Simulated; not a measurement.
# The hydrogen interstitial H_i (bond centre, by S) in MgS (F-43m) at charge 0, part 2 of 2

One charge state (0) of a hydrogen interstitial in MgS (F-43m), run in a cell of 54 host atoms with 1 H put in.

Plane-wave PAW DFT, r2SCAN; relaxation and single points of a defect supercell.

So far: The starting structure; Relaxing the atoms, r2SCAN.

## Step 2: Relaxing the atoms, r2SCAN (continued)

Level of this step: plane-wave PAW DFT, r2SCAN; relaxation of all atoms of a defect supercell; PAW set soft_1.

The steps of the relaxation (22 of 23):

| step | energy less that of the first step (eV) | largest force component (eV/Å) |
| --- | --- | --- |
| 1 | 0.0000 | 9.3593 |
| 2 | -2.6766 | 5.1026 |
| 3 | -4.4884 | 1.8078 |
| 4 | -5.1259 | 0.4493 |
| 5 | -5.2269 | 0.0776 |
| 6 | -5.2534 | 0.0736 |
| 7 | -5.2705 | 0.1099 |
| 8 | -5.3045 | 0.1363 |
| 9 | -5.3570 | 0.1831 |
| 10 | -5.4427 | 0.2108 |
| 11 | -5.5487 | 0.2618 |
| 13 | -5.7954 | 0.2970 |
| 14 | -5.8455 | 0.1070 |
| 15 | -5.8595 | 0.0280 |
| 16 | -5.8610 | 0.0481 |
| 17 | -5.8620 | 0.0143 |
| 18 | -5.8631 | 0.0328 |
| 19 | -5.8637 | 0.0515 |
| 20 | -5.8647 | 0.0150 |
| 21 | -5.8647 | 0.0151 |
| 22 | -5.8650 | 0.0051 |
| 23 | -5.8651 | 0.0024 |

The atoms that moved most (Å, from the sites as typed, ahead of the random displacement, the mean shift of all atoms taken out):

| atom | dx | dy | dz | length |
| --- | --- | --- | --- | --- |
| H55 | -0.692 | -0.695 | -2.084 | 2.303 |
| S28 | 0.014 | 0.013 | 0.064 | 0.067 |
| Mg23 | 0.028 | -0.004 | 0.055 | 0.062 |
| Mg11 | -0.003 | 0.027 | 0.054 | 0.061 |
| S12 | 0.038 | 0.015 | 0.040 | 0.057 |
| S24 | 0.015 | 0.037 | 0.040 | 0.056 |
| S36 | 0.021 | 0.006 | 0.048 | 0.053 |
| S48 | 0.006 | 0.021 | 0.047 | 0.052 |

The largest force component ends at 0.0024 eV/Å, within the tolerance of 0.02 eV/Å. The energy fell by 5.87 eV, counted from the randomly displaced start.

Neighbours of H55 at the end:

| atom | distance (Å) |
| --- | --- |
| Mg29 | 2.424 |
| Mg11 | 2.424 |
| Mg23 | 2.427 |
| Mg27 | 2.428 |
| S12 | 2.853 |
| S10 | 2.855 |
| S24 | 2.855 |
| S6 | 2.856 |
| S28 | 2.856 |
| S22 | 2.858 |

## Step 3: Single point on the relaxed structure

The relaxed structure is kept and the sampling changed to a 2×2×2 shifted mesh. This run also reports how far each state near the gap is spread, and the spin density at the nuclei.

The sampling is now a 2×2×2 shifted mesh.

q0_M1.point/input.yaml reads:

```yaml
crystal:
  checkpoint: "../q0_M1.relax.run"
  host: checkpoint
basis:
  ecutwfc: 500
  xc_grid: 2
hamiltonian:
  xc: r2scan
  pseudopotentials: { kind: paw, paw: { folder: soft_1 } }
kpoints:
  mp_grid: { grid: [2, 2, 2], shift: [0.5, 0.5, 0.5] }
magnetization:
  spin_polarized: true
  initial_magnetization: 1
  spin_locking: { lock_magnetization: hard }
scf:
  occupations: { method: fermi_dirac, width: 0.01 }
  max_iter: 60
output:
  forces: true
  eigenvalues: true
  charged_corrections:
    epsilon: 4.14
    static_epsilon: 6.73
    defect_position: [0.375, 0.375, 0.541667]
  eigenstates: { localisation: true }
  populations: true
  efg: {}
checkpoint:
  read: "../q0_M1.relax.run"
  write: "../q0_M1.point.run"
  compress: false
  write_wavefunctions: false
  write_every: 100000
```

Started as:

```sh
$ dft run input.yaml --threads 8 --pin off --max-ram 15073MiB --backend cpu --events-out ev --progress --plain --runs-dir out
```

Numbers of over 12 decimals in the logs are rounded to 6 here.

Output:

```text
[...]
crystal.checkpoint: the structure is that of <dir>, a `relax` run, at its step 23: its result, under r2scan at a charge of 0 e; 55 atoms read, 0 with a starting moment; crystal.structure_sha256 for this input is
[...]
Crystal: 55 atoms, lattice volume = 1226.153 Å³
Basis set: ecut = 500 eV, 30923 PW (Γ), exchange–correlation on 180×180×180 points (8 copies of the dense FFT grid, shifted against one another)
Bands: 272, of which v1, the nominal top of the filled ones, is band 217 counted from 1 (216 counted from 0)
Symmetry: 1 space group operations
[...]
k-points: 4 of 8 (time reversal used)
[...]
Stability of the state it starts from, as read at its close in the collinear treatment: not read, because the mixer in use, unlike msr1, does not test its closes by its own steps (another_mixer); its run was given moments
Starting moments: Σ|m| = 1 μB on 55 of 55 sites; this step starts from the density that it was given
[...]
SCF iter  10: F=-76572.493574 eV  HF=-76572.493574 eV  |F-HF|=6.27e-9  |Δ(HF+E_count)|=   3.36e-8  Δρ=3.77e-7 (↑3.77e-7 ↓3.66e-7)  dr2=4.17e-9  dr2_τ=1.10e-10  dr2_m=1.49e-10  M=1.000 μB ∫|m|=1.144 μB  ethr=5.10e-12  ⟨swp⟩=4.0  Hψ=5711  notcnv=0
SCF 1 converged in 10 iterations: F = -76572.493574 eV  dr2 = 4.17e-9
[...]
this state was not tested for a lower state beside it, because the mixer in use, unlike msr1, does not test its closes by its own steps (another_mixer; see scf.mixing.algorithm and scf.lower_state_search)
SCF converged after 10 iterations
Magnetization: 1.0000 μB (217.0000 up, 216.0000 down)
Absolute magnetization: 1.1434 μB (∫|ρ↑−ρ↓|, with the PAW one-centre terms)
[...]
Per-site moments (μB) at R_I (Å): [(0.000942043, 1.009752), (-8.330363412616706e-5, 1.010842), (2.4223545870352772e-6, 1.010724), [... 52 left out ...]
Free energy (F): -76572.493574 eV
[...]
Internal energy: -76572.493574 eV  (E = F + TS)
E sigma→0 (E₀):  -76572.493574 eV
Fermi energy:    3.994449 (↑ 5.144220, ↓ 3.917900) eV
[...]
--- Forces (eV/Å), atoms counted from 1 ---
  atom   1  Mg     0.00581168     0.00727468     0.00831136
  atom   2  S     -0.00574334    -0.00547170    -0.00660924
  [... 9 atoms left out ...]
  atom  12  S      0.00369860    -0.00787995    -0.00797919
  [... 10 atoms left out ...]
  atom  23  Mg     0.01343688     0.00041780     0.01350234
  atom  24  S     -0.00883549     0.00594948    -0.00834567
  [... 2 atoms left out ...]
  atom  27  Mg     0.01177241     0.01157487    -0.00232658
  atom  28  S     -0.00820339    -0.00707036     0.00408520
  atom  29  Mg    -0.00006146     0.00017536    -0.00267906
  atom  30  S     -0.00571131    -0.00418176    -0.00473483
  [... 2 atoms left out ...]
  atom  33  Mg     0.00818703     0.00707985     0.00523832
  [... 11 atoms left out ...]
  atom  45  Mg     0.00635066     0.00912300     0.00519591
  [... 9 atoms left out ...]
  atom  55  H     -0.00000890    -0.00003491     0.00019772
  max |Σ_I F_I| component: 4.23e-2 eV/Å
--- PAW observables at the nuclei: V_zz in 10²¹ V/m², potentials from the cell's mean, atoms counted from 1 ---
  [... 22 lines on atoms farther from the defect left out ...]
  atom  12  S  V_zz =    +0.667305   η = 0.1829   by run symmetry: allowed
            electrostatic potential = -1630.359041 V   contact ρ = 19864.291923 e/Å³   contact ρ_s (e/Å³): all electrons +0.234742, valence +0.221020
  [... 20 lines on atoms farther from the defect left out ...]
  atom  23  Mg V_zz =    +0.026250   η = 0.8621   by run symmetry: allowed
[...]
atom  24  S  V_zz =    +0.663321   η = 0.1878   by run symmetry: allowed
[...]
atom  27  Mg V_zz =    +0.023844   η = 0.6383   by run symmetry: allowed
[...]
atom  28  S  V_zz =    +0.652184   η = 0.1776   by run symmetry: allowed
[...]
atom  29  Mg V_zz =    +0.039991   η = 0.1405   by run symmetry: allowed
[...]
atom  30  S  V_zz =    +0.113349   η = 0.0560   by run symmetry: allowed
[...]
atom  33  Mg V_zz =    +0.050350   η = 0.4889   by run symmetry: allowed
[...]
atom  45  Mg V_zz =    +0.048698   η = 0.5098   by run symmetry: allowed
[...]
atom  55  H  V_zz =    +0.001704   η = 0.8757   by run symmetry: allowed
[...]
--- Band table (eV; the first three rows and the last of 8) ---
[...]
[... further k-points left out ...]
--- Löwdin populations: 55 sites ---
  site symbol       q [e]    m [muB]
     0     Mg      8.5651     0.0003
     1      S      7.3197    -0.0001
  [... 9 atoms left out ...]
    11      S      7.2961     0.0444
  [... 10 atoms left out ...]
    22     Mg      8.5591    -0.0045
    23      S      7.2964     0.0440
  [... 2 atoms left out ...]
    26     Mg      8.5591    -0.0045
    27      S      7.2965     0.0438
    28     Mg      8.5590    -0.0045
    29      S      7.3153     0.0001
  [... 2 atoms left out ...]
    32     Mg      8.5651     0.0003
  [... 11 atoms left out ...]
    44     Mg      8.5651     0.0003
  [... 9 atoms left out ...]
    54      H      1.1912     0.7259
  spilling = 0.007152 (of n_electrons = 433.000000)
```

Run time: 3 min. Hardware: 8 threads of Intel Xeon Platinum 8375C at 2.90GHz (Ice Lake), shared host; peak memory 13 GiB.

Under r2SCAN at a 2×2×2 shifted mesh the largest force component on this structure is 0.02 eV/Å.

States next to the filling edge at the first k-point, on the run's own zero (eigenstates.tsv). The participation number counts the atoms that a state is spread over, of 55; bands count from 0.

| spin | band | energy (eV) | occupation | participation | largest share on | share |
| --- | --- | --- | --- | --- | --- | --- |
| down | 210 | 2.578 | 1.00 | 32.1 | S30 | 0.05 |
| down | 211 | 2.579 | 1.00 | 30.9 | S46 | 0.05 |
| down | 212 | 2.653 | 1.00 | 35.8 | S36 | 0.04 |
| down | 213 | 2.653 | 1.00 | 35.8 | S48 | 0.04 |
| down | 214 | 2.803 | 1.00 | 34.7 | S36 | 0.04 |
| down | 215 | 2.803 | 1.00 | 34.7 | S48 | 0.04 |
| down | 216 | 5.026 | 0.00 | 3.3 | H55 | 0.53 |
| down | 217 | 7.340 | 0.00 | 53.1 | Mg3 | 0.03 |
| down | 218 | 7.777 | 0.00 | 51.6 | Mg19 | 0.02 |
| down | 219 | 7.777 | 0.00 | 51.6 | Mg5 | 0.02 |
| down | 220 | 7.905 | 0.00 | 46.5 | Mg3 | 0.04 |
| up | 211 | 2.571 | 1.00 | 30.6 | S8 | 0.05 |
| up | 212 | 2.642 | 1.00 | 35.4 | S36 | 0.04 |
| up | 213 | 2.642 | 1.00 | 35.4 | S48 | 0.04 |
| up | 214 | 2.791 | 1.00 | 34.4 | S30 | 0.04 |
| up | 215 | 2.791 | 1.00 | 34.4 | S30 | 0.04 |
| up | 216 | 2.842 | 1.00 | 9.2 | H55 | 0.27 |
| up | 217 | 7.326 | 0.00 | 53.1 | Mg3 | 0.02 |
| up | 218 | 7.772 | 0.00 | 51.7 | Mg19 | 0.02 |
| up | 219 | 7.772 | 0.00 | 51.7 | Mg5 | 0.02 |
| up | 220 | 7.885 | 0.00 | 46.6 | Mg3 | 0.04 |
| up | 221 | 8.181 | 0.00 | 52.2 | Mg19 | 0.02 |

Under r2SCAN at the first k-point of a 2×2×2 shifted mesh, the highest filled state is spin up, spread over 9 of 55 atoms, and the lowest empty one, 2.18 eV above it, is spin down, spread over 3 of 55 atoms.

Löwdin populations of the atoms near the centre, and their excess over far atoms of the same element, which can also hold differences between inequivalent host sites (the log counts sites from 0):

| atom | distance from the centre (Å) | electrons | excess |
| --- | --- | --- | --- |
| Mg29 | 1.21 | 8.559 | -0.006 |
| S28 | 1.25 | 7.297 | -0.022 |
| H55 | 2.30 | 1.191 | - |
| Mg27 | 3.04 | 8.559 | -0.006 |
| S24 | 3.08 | 7.296 | -0.023 |
| S12 | 3.08 | 7.296 | -0.023 |
| S30 | 3.11 | 7.315 | -0.004 |
| Mg45 | 3.11 | 8.565 | 0.000 |

The largest moments in the atoms' spheres: H55 0.60, S12 0.04, S24 0.04, S10 0.04, S6 0.04, S28 0.04 μB.

Contact couplings A = (2/3) μ0 ge μB gN μN ρs / (2S h), for each element's most abundant magnetic isotope:

| atom | isotope | distance from the centre (Å) | contact spin density (e/Å³) | A (MHz) |
| --- | --- | --- | --- | --- |
| H55 | 1H | 2.30 | 1.80 | 1193.5 |
| S12 | 33S | 3.08 | 0.235 | 11.9 |
| S24 | 33S | 3.08 | 0.233 | 11.8 |
| S10 | 33S | 4.18 | 0.232 | 11.8 |
| S28 | 33S | 1.25 | 0.232 | 11.8 |
| S6 | 33S | 5.03 | 0.231 | 11.8 |
| S22 | 33S | 4.17 | 0.230 | 11.7 |
| Mg29 | 25Mg | 1.21 | -0.0437 | 1.8 |
| Mg11 | 25Mg | 4.13 | -0.0434 | 1.8 |
| Mg23 | 25Mg | 4.12 | -0.0431 | 1.8 |

From the caveats of place-levels on the r2SCAN run of this state at a 2×2×2 shifted mesh, each cut to its opening words:

- charge 0 (1 μB): flagged: stability check not made

## Step 4: What came out

```json
{
  "charge": "0",
  "total moment": "1.00 μB, locked in the input",
  "energy gained in the first finished relaxation of this state as set up": "5.87 eV, from the start as set up",
  "largest displacement from the places given at the start": "2.30 Å",
  "neighbours of H55": "Mg 2.42, Mg 2.42, Mg 2.43, Mg 2.43, S 2.85, S 2.86, S 2.86, S 2.86, S 2.86, S 2.86 Å",
  "highest filled state at the first k-point": "spin up, spread over 9 of 55 atoms",
  "lowest empty state at the first k-point": "2.18 eV above it, spin down, spread over 3 of 55 atoms",
  "largest moment in an atom's sphere": "0.60 μB on H55",
  "largest contact hyperfine coupling": "1193 MHz (1H, H55)"
}
```

At charge 0 the cell relaxes by 5.87 eV from its start (a figure that depends in part on that start) in its first finished relaxation; after the last one (r2SCAN) atoms stand up to 2.30 Å from the places given at the start; at the first k-point the highest filled state is spread over 9 of 55 atoms and the lowest empty one lies 2.18 eV above it. place-levels (r2SCAN) holds charge 0 at 1 μB, and puts (+1/0) at 2.56 eV (no change of the lowest state) and (0/−1) at 1.52 eV (no change of the lowest state) above the valence top, with a gap of 4.14 eV. The energy fell by 5.865 eV from the randomly displaced start; against the sites as typed, H55 ends farthest off, by 2.30 Å, once the mean shift is taken out. H55 ends 2.30 Å from where it was put, so the defect's name tells the start alone. Keep in mind: r2SCAN makes the gap too small and tends to spread out bound carriers.

[Logs are printed without paths, hosts, clocks, repeated set-up lines and the standing remarks that a program may print on its own settings, such as how far it seeks lower states.]

[Hosts, paths, dates, database ids (printed as entryN), source tags and the programs' standing remarks are cut or masked in the printed files.]

[A defect's name tells the site on which it was built; relaxed atoms can leave that site.]

[For some hosts the program warned that the k-mesh of the response run may be too coarse for force constants and the static dielectric constant; such warnings are not shown here.]
